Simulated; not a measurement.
**GdB6: which magnetic order is lowest**

Does GdB6 prefer parallel or opposed moments?

Calculated with an electronic-structure code; PBEsol with U = 6 eV on Gd f; plane-wave spin-polarised DFT, collinear, default PAW files, self-consistent single point.

## (1) Starting point

It takes space group Pm-3m (No. 221, cubic). The conventional cell has a = 4.112 Å, b = 4.112 Å, c = 4.112 Å, α = 90.00°, β = 90.00°, γ = 90.00°. Nearest to Gd lie 24 B at 3.03 Å. Nearest to B lie 6 B at 1.70 to 2.41 Å and 4 Gd at 3.03 Å. Farther neighbours are not listed.

## (2) Order 1, typed as ferro +

The first start has every moment pointing the same way.

Contents of input.yaml:

```yaml
crystal:
  lattice:
    - [4.112, 0.0, 0.0]
    - [0.0, 4.112, 0.0]
    - [0.0, 0.0, 4.112]
  atoms:
    - { symbol: Gd, position: [0.0, 0.0, 0.0], spin: 7.0 }
    - { symbol: B, position: [0.207, 0.5, 0.5] }
    - { symbol: B, position: [0.5, 0.207, 0.5] }
    - { symbol: B, position: [0.793, 0.5, 0.5] }
    - { symbol: B, position: [0.5, 0.793, 0.5] }
    - { symbol: B, position: [0.5, 0.5, 0.207] }
    - { symbol: B, position: [0.5, 0.5, 0.793] }
magnetization:
  spin_polarized: true
kpoints:
  mp_grid: { grid: [10, 10, 10] }
hamiltonian:
  xc: pbesol
  hubbard:
    sites: [{ species: Gd, l: f, u_eff: 6.0 }]
    projectors: ortho-atomic
scf:
  occupations: { method: fermi_dirac, width: 0.05 }
  lower_state_search: "off"
checkpoint:
  write: ground.run
  compress: false
  write_wavefunctions: false
  write_every: 100000
```

Started as:

```
dft run input.yaml --threads 4 --pin off --max-ram 8192MiB --backend cpu --events-out ev --progress --plain --runs-dir out
```

Then come: order 2, typed as antiferro q=(1/2,1/2,1/2) +−; start 3: antiferro q=(0,0,1/2) +−; run 4 (antiferro q=(0,1/2,1/2) +−); ranking; do the couplings give these energies?. Settings of the main run: cutoff 420 eV, 10×10×10 k-mesh, Fermi-Dirac occupations, smearing width 0.05 eV, search for lower states off, start orbitals atoms, PAW set soft 2.

What does the calculation give for the largest site moment in that state?

Of the runs that finished, the antiferromagnetic state from the start «antiferro q=(0,1/2,1/2) +−» lies lowest, with moments up to 7.06 μB, 1.8 meV a magnetic atom below the next, another antiferromagnetic state. The two lowest states lie so close that the mesh, the functional or spin–orbit coupling could swap them. The moments on Gd change by no more than 1 % between the orders, so they keep their size.

| Quantity | Value |
| --- | --- |
| lowest state found | antiferromagnetic (started as antiferro q=(0,1/2,1/2) +−) |
| largest site moment in that state | 7.06 μB |
| net moment a cell in that state | 0 μB |
| next state | antiferromagnetic, 1.79 meV a magnetic atom higher |

A coupling run on the lowest state with moments reads a negative rotation (-3.6 meV a cell at q = (-0.50, 0.40, -0.50) of its cell, a point of a coarse mesh), so another order, collinear or not, may lie lower; for orders in the ranking the self-consistent energies outweigh this reading. The couplings rank the orders as the self-consistent runs do; the largest miss is 2.68 meV, on an order at 2.56 meV. These are free energies at a smearing of 0.05 eV; extrapolated to zero width the step to the next state is 1.47 meV a magnetic atom.

Measured cost of this study's runs, whether or not they are used above (PBEsol+U, spin-polarised, GdB6, cutoff 420 eV), all on 4 threads of Arm Neoverse V1, shared host:

| run | atoms | k-mesh | wall time |
| --- | --- | --- | --- |
| SCF | 7 | 10×10×10 | 5.2 s |
| SCF | 14 | 5×10×10 | 6.2 s |
| SCF | 14 | 10×10×5 | 15 s |
| SCF | 14 | 10×5×10 | 17 s |
| SCF, exchange couplings and bands, from a saved state | 14 | 10×5×10 | 30 min |

Each time is that of one step. Some steps read the files of earlier runs, which need not all be listed here.

[Logs and program files are shortened in this print: banners, set-up blocks, solver, clock and traceback lines can be left out without a mark of their own.]

[Logs are printed without paths, hosts, clocks, repeated set-up lines and the standing remarks that a program may print on its own settings, such as how far it seeks lower states.]

[Hosts, paths, dates, database ids (printed as entryN), source tags and the programs' standing remarks are cut or masked in the printed files.]

[Where a cell is said to come from a database of computed structures, the database is the Materials Project.]
